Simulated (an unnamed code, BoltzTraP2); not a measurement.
# ZnO: deformation potentials from strained cells

Wanted: volume and shear deformation potentials of ZnO, with elastic constants from the same runs.

Main program and level: unnamed code; DFT PBE, scalar-relativistic, plane waves, PAW.

## 1. The starting structure

The structure is hexagonal, space group P6_3mc (No. 186). Conventional cell: a = 3.249 Å, b = 3.249 Å, c = 5.206 Å, α = 90.00°, β = 90.00°, γ = 120.00°. Zn has 4 O at 1.97 to 1.98 Å nearest. O has 4 Zn at 1.97 to 1.98 Å nearest. Farther neighbours and most contacts between anions are not listed.

Coordinates:

```cif
data_structure
_symmetry_space_group_name_H-M 'P6_3mc'
_symmetry_Int_Tables_number 186
_cell_length_a 3.2493
_cell_length_b 3.2493
_cell_length_c 5.2057
_cell_angle_alpha 90.000
_cell_angle_beta 90.000
_cell_angle_gamma 120.000
_cell_volume 47.60
loop_
_atom_site_label
_atom_site_type_symbol
_atom_site_symmetry_multiplicity
_atom_site_Wyckoff_symbol
_atom_site_fract_x
_atom_site_fract_y
_atom_site_fract_z
_atom_site_occupancy
Zn1 Zn 2 b 0.33333 0.66667 0.50000 1
O1 O 2 b 0.66667 0.33333 0.37901 1
```

## 2. Run at the given cell

The cell keeps its given size, so that the results do not carry the functional's error in volume. The ions relax in it.

File input.yaml:

```yaml
crystal:
  lattice:
    - [3.249308, 0.0, 0.0]
    - [-1.624654, 2.813983, 0.0]
    - [0.0, 0.0, 5.205709]
  atoms:
    - { symbol: Zn, position: [0.333333, 0.666667, 0.5] }
    - { symbol: Zn, position: [0.666667, 0.333333, 0.0] }
    - { symbol: O, position: [0.666667, 0.333333, 0.37901] }
    - { symbol: O, position: [0.333333, 0.666667, 0.87901] }
kpoints:
  mp_grid: { grid: [9, 9, 6] }
hamiltonian:
  xc: pbe
scf:
  occupations: { method: gaussian, width: 0.02 }
output:
  forces: true
  stress: true
  eigenvalues: true
  populations: true
  write_density: true
  write_potential: true
  elf: true
  volumetric_format: npy
relax:
  adjacent_minimum: "off"
  f_tol: 0.001
  max_steps: 60
```

Command:

```sh
$ dft run input.yaml --threads 2 --pin off --max-ram 5120MiB --backend cpu --events-out ev --progress --plain --runs-dir out
```

Numbers of over 12 decimals in the logs are rounded to 6 here.

The program printed:

```text
[...]
atoms:
    - { symbol: Zn, position: [0.333333, 0.666667, 0.498984] }
    - { symbol: Zn, position: [0.666667, 0.333333, -0.00101553] }
    - { symbol: O, position: [0.666667, 0.333333, 0.380026] }
    - { symbol: O, position: [0.333333, 0.666667, 0.880026] }
--- Löwdin populations: 4 sites ---
  site symbol       q [e]
     0     Zn     10.5734
     1     Zn     10.5734
     2      O      7.2543
     3      O      7.2543
  spilling = 0.009572 (of n_electrons = 36.000000)
[key lines of the parts left out:]
SCF converged after 5 iterations
Free energy (F): -7773.667202 eV
Fermi energy:    7.626940 eV
P = ⅓ Tr σ = 4.9007 GPa (49.007 kbar)
```

It took 10 s on 2 threads of Arm Neoverse V2, shared host; peak memory 0.38 GiB.

Relaxation path:

| step | energy less that of the first step (eV) | largest force component (eV/Å) |
| --- | --- | --- |
| 1 | 0.0000 | 0.0698 |
| 2 | -0.0002 | 0.0563 |
| 3 | -0.0007 | 0.0023 |
| 4 | -0.0007 | 0.0024 |
| 5 | -0.0007 | 0.0001 |

Forces are held to the 12 operations that the run works with; a distortion that breaks them can't arise in this run.

The relaxed structure:

```cif
data_structure
_symmetry_space_group_name_H-M 'P 1'
_symmetry_Int_Tables_number 1
_cell_length_a 3.2493
_cell_length_b 3.2493
_cell_length_c 5.2057
_cell_angle_alpha 90.000
_cell_angle_beta 90.000
_cell_angle_gamma 120.000
_cell_volume 47.60
loop_
_atom_site_label
_atom_site_type_symbol
_atom_site_fract_x
_atom_site_fract_y
_atom_site_fract_z
_atom_site_occupancy
Zn1 Zn 0.33333 0.66667 0.49898 1
Zn2 Zn 0.66667 0.33333 0.99898 1
O3 O 0.66667 0.33333 0.38003 1
O4 O 0.33333 0.66667 0.88003 1
```

Numbers from this step:

- free energy: -7773.6672 eV
- pressure: 4.901 GPa
- energy per atom: -1943.4168 eV
- volume per atom: 11.90 Å³
- VBM k: 0, 0, 0
- CBM k: 0, 0, 0
- gap on the ground-state mesh: 0.8035 eV
- direct gap on the ground-state mesh: 0.8035 eV

## 3. Effective masses

The curvature is taken from levels at small steps around each extremum, in 13 directions and at two step lengths.

File input.yaml:

```yaml
crystal:
  lattice:
    - [3.2493078425, 0.0, 0.0]
    - [-1.6246539213, 2.8139831364, 0.0]
    - [0.0, 0.0, 5.205709]
  atoms:
    - { symbol: Zn, position: [0.3333333333, 0.6666666667, 0.4989844653] }
    - { symbol: Zn, position: [0.6666666667, 0.3333333333, -0.0010155347] }
    - { symbol: O, position: [0.6666666667, 0.3333333333, 0.3800255347] }
    - { symbol: O, position: [0.3333333333, 0.6666666667, 0.8800255347] }
kpoints:
  mp_grid: { grid: [9, 9, 6] }
hamiltonian:
  xc: pbe
scf:
  occupations: { method: gaussian, width: 0.01 }
  n_extra_bands: 10
output:
  eigenvalues: true
  eigenstates:
    kpoints:
      - [0.0, 0.0, 0.0]
      - [0.004137147, -0.002068574, 0.0]
      - [0.0, 0.003582875, 0.0]
      - [0.0, 0.0, 0.006628115]
      - [0.002925405, 0.001070772, 0.0]
      - [0.002925405, -0.003996177, 0.0]
      - [0.002925405, -0.001462702, 0.004686785]
      - [0.002925405, -0.001462702, -0.004686785]
      [... 98 more points cut here ...]
checkpoint:
  read: start.run
  write: ck
  compress: false
  write_wavefunctions: false
  write_every: 100000
```

The program printed:

```text
Warning: checkpoint.read: basis.xc_grid differs: saved 2, current 1 (points along each axis for each point of the dense box; where the key is left out runs that use forces, runs that use the stress, dielectric runs by a finite field, finite-displacement phonons, runs of phonons.displacement_patterns under a GGA or a meta-GGA, phonons by method: dfpt, dielectric runs by the response, runs on support functions, runs on [...]
[...]
--- Band table (eV; the first three rows and the last of 48) ---
  k-point 0: bands = [... 14 lower, 6.4320, 7.1373, 7.2250, 7.2250, 8.0285, 12.4426, 15.4797, 20.0965, ... 6 higher]
  k-point 1: bands = [... 14 lower, 6.4862, 6.5855, 7.1726, 7.1726, 8.6720, 12.2118, 15.6858, 20.0991, ... 6 higher]
  k-point 2: bands = [... 14 lower, 6.6337, 6.6337, 7.0305, 7.0305, 9.6769, 11.5851, 16.3014, 18.7690, ... 6 higher]
  k-point 47: bands = [... 14 lower, 4.5278, 4.5278, 6.0041, 6.0041, 15.2475, 15.2475, 15.2611, 15.2611, ... 6 higher]
[key lines of the parts left out:]
SCF converged after 2 iterations
Free energy (F): -7773.667299 eV
Fermi energy:    7.626802 eV
```

Elapsed: 6.2 s, on 2 threads; peak memory 0.35 GiB; 12 s of CPU time.

This step gave:

| Item | Value |
| --- | --- |
| free energy | -7773.6673 eV |
| gap | 0.8036 eV |
| gap on the ground-state mesh | 0.8036 eV |
| direct gap on the ground-state mesh | 0.8036 eV |
| least direct gap at the extrema | 0.8036 eV |

Principal masses from central differences at 0.008 and 0.03 1/Å; none where several bands meet, where no mass tensor could be fitted or where the gap at the point is too small for a parabola. Band extrema:

| band | point | k1 | k2 | k3 | valleys in the zone | degeneracy | E - E_VBM (eV) | direct gap there (eV) | m1 (m_e) | m2 (m_e) | m3 (m_e) | DOS mass of one valley (m_e) | conductivity mass (m_e) | non-parabolicity (1/eV) |
| --- | --- | --- | --- | --- | --- | --- | --- | --- | --- | --- | --- | --- | --- | --- |
| conduction | Γ | 0 | 0 | 0 | 1 | 1 | 0.8036 | 0.8036 | 0.145 | 0.145 | 0.148 | 0.146 | 0.146 | - |
| valence | Γ | 0 | 0 | 0 | 1 | 2 | 0 | 0.8036 | - | - | - | - | - | - |

The refined gap is 0.804 eV, within a few meV of the value on the ground-state mesh.

## 4. Strained cell: uniform, +0.5 %

Uniform scaling of the cell gives the volume potentials and the stiffness against it.

The cell differs from the one that the last finished run ended in (a 3.249 → 3.266 Å, b 3.249 → 3.266 Å, c 5.206 → 5.232 Å).

File input.yaml:

```yaml
crystal:
  lattice:
    - [3.2655543818, 0.0, 0.0]
    - [-1.6327771909, 2.828053052, 0.0]
    - [0.0, 0.0, 5.231737545]
  atoms:
    - { symbol: Zn, position: [0.3333333333, 0.6666666667, 0.4989844653] }
    - { symbol: Zn, position: [0.6666666667, 0.3333333333, -0.0010155347] }
    - { symbol: O, position: [0.6666666667, 0.3333333333, 0.3800255347] }
    - { symbol: O, position: [0.3333333333, 0.6666666667, 0.8800255347] }
kpoints:
  mp_grid: { grid: [9, 9, 4] }
hamiltonian:
  xc: pbe
scf:
  occupations: { method: gaussian, width: 0.01 }
  n_extra_bands: 8
output:
  forces: true
  stress: true
  eigenvalues: true
  eigenstates: { kpoints: [[0.0, 0.0, 0.0], [0.0, 0.0, 0.0]] }
  write_potential: true
  volumetric_format: npy
relax:
  adjacent_minimum: "off"
  f_tol: 0.002
  max_steps: 30
```

The program printed:

```text
[...]
Crystal: 4 atoms, lattice volume = 48.316 Å³
Basis set: ecut = 420 eV, 965 PW (Γ), exchange–correlation on 48×48×72 points (8 copies of the dense FFT grid, shifted against one another)
Bands: 26, of which v1, the nominal top of the filled ones, is band 18 counted from 1 (17 counted from 0)
Symmetry: 12 space group operations
[...]
--- Relaxed structure (1 steps of the walk, 1 accepted, 0 SCFs on fresh bases) ---
  F+E_penalty+E_count = -7773.68382136 eV   max|allowed force component| = 1.155e-3 eV/Å
  atoms:
    - { symbol: Zn, position: [0.333333, 0.666667, 0.4989844653] }
    - { symbol: Zn, position: [0.666667, 0.333333, -0.0010155347] }
    - { symbol: O, position: [0.666667, 0.333333, 0.3800255347] }
    - { symbol: O, position: [0.333333, 0.666667, 0.880026] }
[key lines of the parts left out:]
SCF converged after 7 iterations
Free energy (F): -7773.683821 eV
Fermi energy:    7.391803 eV
P = ⅓ Tr σ = 2.7196 GPa (27.196 kbar)
```

Wall time 2.8 s (2 threads); peak memory 0.35 GiB; 5.3 s of CPU time.

Hardly anything moved in the relaxation; the energy changed by under 0.2 meV an atom.

A gap read on the k-mesh alone can miss the band edges.

From the run's Fermi level; bands 1 to 18 are filled. Levels at the listed points:

| k1 | k2 | k3 | band 16 (eV) | band 17 (eV) | band 18 (eV) | band 19 (eV) | band 20 (eV) | band 21 (eV) |
| --- | --- | --- | --- | --- | --- | --- | --- | --- |
| 0 | 0 | 0 | -0.4724 | -0.3914 | -0.3914 | 0.3913 | 4.771 | 7.815 |
| 0 | 0 | 0 | -0.4724 | -0.3914 | -0.3914 | 0.3913 | 4.771 | 7.815 |

The pressure is 2.72 GPa.

## 5. Strained cell: uniform, -0.5 %

The same strain reversed: the difference of the two runs gives the linear term.

The cell differs from the one that the last finished run ended in (a 3.266 → 3.233 Å, b 3.266 → 3.233 Å, c 5.232 → 5.180 Å).

input.yaml, as its differences from that of step 4:

```diff
@@ -2,5 +2,5 @@
   lattice:
-    - [3.2655543818, 0.0, 0.0]
-    - [-1.6327771909, 2.828053052, 0.0]
-    - [0.0, 0.0, 5.231737545]
+    - [3.2330613033, 0.0, 0.0]
+    - [-1.6165306517, 2.7999132207, 0.0]
+    - [0.0, 0.0, 5.179680455]
   atoms:
```

The program printed:

```text
[...]
Crystal: 4 atoms, lattice volume = 46.888 Å³
Basis set: ecut = 420 eV, 941 PW (Γ), exchange–correlation on 48×48×72 points (8 copies of the dense FFT grid, shifted against one another)
Bands: 26, of which v1, the nominal top of the filled ones, is band 18 counted from 1 (17 counted from 0)
Symmetry: 12 space group operations
[...]
--- Relaxed structure (2 steps of the walk, 2 accepted, 0 SCFs on fresh bases) ---
  F+E_penalty+E_count = -7773.64016158 eV   max|allowed force component| = 1.599e-3 eV/Å
  atoms:
    - { symbol: Zn, position: [0.333333, 0.666667, 0.498984] }
    - { symbol: Zn, position: [0.666667, 0.333333, -0.0010155347] }
    - { symbol: O, position: [0.666667, 0.333333, 0.3800255347] }
    - { symbol: O, position: [0.333333, 0.666667, 0.8800255347] }
[key lines of the parts left out:]
SCF converged after 4 iterations
Free energy (F): -7773.640162 eV
Fermi energy:    7.866669 eV
P = ⅓ Tr σ = 7.2309 GPa (72.309 kbar)
```

Elapsed: 3.8 s, on 2 threads; peak memory 0.35 GiB; 7.3 s of CPU time.

No atom moved by 0.005 Å in the relaxation.

From the run's Fermi level; bands 1 to 18 are filled. Levels at the listed points:

| k1 | k2 | k3 | band 16 (eV) | band 17 (eV) | band 18 (eV) | band 19 (eV) | band 20 (eV) | band 21 (eV) |
| --- | --- | --- | --- | --- | --- | --- | --- | --- |
| 0 | 0 | 0 | -0.506 | -0.4127 | -0.4127 | 0.4126 | 4.861 | 7.892 |
| 0 | 0 | 0 | -0.506 | -0.4127 | -0.4127 | 0.4126 | 4.861 | 7.892 |

The pressure is 7.23 GPa.

## 6. Strained cell: along x, +0.5 %

A stretch along x gives the potentials and stresses for that axis.

The cell differs from the one that the last finished run ended in (a 3.233 → 3.266 Å, b 3.233 → 3.253 Å, c 5.180 → 5.206 Å).

input.yaml, as its differences from that of step 5:

```diff
@@ -2,5 +2,5 @@
   lattice:
-    - [3.2330613033, 0.0, 0.0]
-    - [-1.6165306517, 2.7999132207, 0.0]
-    - [0.0, 0.0, 5.179680455]
+    - [3.2655543818, 0.0, 0.0]
+    - [-1.6327771909, 2.8139831364, 0.0]
+    - [0.0, 0.0, 5.205709]
   atoms:
```

The program printed:

```text
[...]
Crystal: 4 atoms, lattice volume = 47.836 Å³
Basis set: ecut = 420 eV, 957 PW (Γ), exchange–correlation on 48×48×72 points (8 copies of the dense FFT grid, shifted against one another)
Bands: 26, of which v1, the nominal top of the filled ones, is band 18 counted from 1 (17 counted from 0)
Symmetry: 4 space group operations
[...]
--- Relaxed structure (4 steps of the walk, 4 accepted, 0 SCFs on fresh bases) ---
  F+E_penalty+E_count = -7773.67296983 eV   max|allowed force component| = 5.107e-4 eV/Å
  atoms:
    - { symbol: Zn, position: [0.333026, 0.666053, 0.498648] }
    - { symbol: Zn, position: [0.666974, 0.333947, -0.00135188] }
    - { symbol: O, position: [0.667228, 0.334457, 0.380362] }
    - { symbol: O, position: [0.332772, 0.665543, 0.880362] }
[key lines of the parts left out:]
SCF converged after 3 iterations
Free energy (F): -7773.672970 eV
Fermi energy:    7.550935 eV
P = ⅓ Tr σ = 4.1488 GPa (41.488 kbar)
```

Wall time 15 s (2 threads); peak memory 0.4 GiB.

Hardly anything moved in the relaxation; the energy changed by under 0.2 meV an atom.

From the run's Fermi level; bands 1 to 18 are filled. Levels at the listed points:

| k1 | k2 | k3 | band 16 (eV) | band 17 (eV) | band 18 (eV) | band 19 (eV) | band 20 (eV) | band 21 (eV) |
| --- | --- | --- | --- | --- | --- | --- | --- | --- |
| 0 | 0 | 0 | -0.4874 | -0.4095 | -0.3968 | 0.3968 | 4.787 | 7.857 |
| 0 | 0 | 0 | -0.4874 | -0.4095 | -0.3968 | 0.3968 | 4.787 | 7.857 |

## 7. Strained cell: along x, -0.5 %

The same strain reversed: the difference of the two runs gives the linear term.

The cell differs from the one that the last finished run ended in (a 3.266 → 3.233 Å, b 3.253 → 3.245 Å, γ 120.1 → 119.9°).

input.yaml, as its differences from that of step 6:

```diff
@@ -2,4 +2,4 @@
   lattice:
-    - [3.2655543818, 0.0, 0.0]
-    - [-1.6327771909, 2.8139831364, 0.0]
+    - [3.2330613033, 0.0, 0.0]
+    - [-1.6165306517, 2.8139831364, 0.0]
     - [0.0, 0.0, 5.205709]
```

The program printed:

```text
[...]
Crystal: 4 atoms, lattice volume = 47.360 Å³
Basis set: ecut = 420 eV, 941 PW (Γ), exchange–correlation on 48×48×72 points (8 copies of the dense FFT grid, shifted against one another)
Bands: 26, of which v1, the nominal top of the filled ones, is band 18 counted from 1 (17 counted from 0)
Symmetry: 4 space group operations
[...]
--- Relaxed structure (4 steps of the walk, 4 accepted, 0 SCFs on fresh bases) ---
  F+E_penalty+E_count = -7773.65919796 eV   max|allowed force component| = 4.835e-4 eV/Å
  atoms:
    - { symbol: Zn, position: [0.333604, 0.667208, 0.499310] }
    - { symbol: Zn, position: [0.666396, 0.332792, -0.000689694] }
    - { symbol: O, position: [0.666079, 0.332159, 0.379700] }
    - { symbol: O, position: [0.333921, 0.667841, 0.879700] }
[key lines of the parts left out:]
SCF converged after 3 iterations
Free energy (F): -7773.659198 eV
Fermi energy:    7.709254 eV
P = ⅓ Tr σ = 5.6617 GPa (56.617 kbar)
```

Wall time 14 s (2 threads); peak memory 0.4 GiB; 28 s of CPU time.

No atom moved by 0.005 Å in the relaxation.

From the run's Fermi level; bands 1 to 18 are filled. Levels at the listed points:

| k1 | k2 | k3 | band 16 (eV) | band 17 (eV) | band 18 (eV) | band 19 (eV) | band 20 (eV) | band 21 (eV) |
| --- | --- | --- | --- | --- | --- | --- | --- | --- |
| 0 | 0 | 0 | -0.497 | -0.4129 | -0.4008 | 0.4008 | 4.838 | 7.843 |
| 0 | 0 | 0 | -0.497 | -0.4129 | -0.4008 | 0.4008 | 4.838 | 7.843 |

(Part 1 of 2 ends here.)

[Launcher and loader lines and one remark on files are left out of these logs.]

[Logs are printed without paths, hosts, clocks, repeated set-up lines and the standing remarks that a program may print on its own settings, such as how far it seeks lower states.]

[Hosts, paths, dates, database ids (printed as entryN), source tags and the programs' standing remarks are cut or masked in the printed files.]
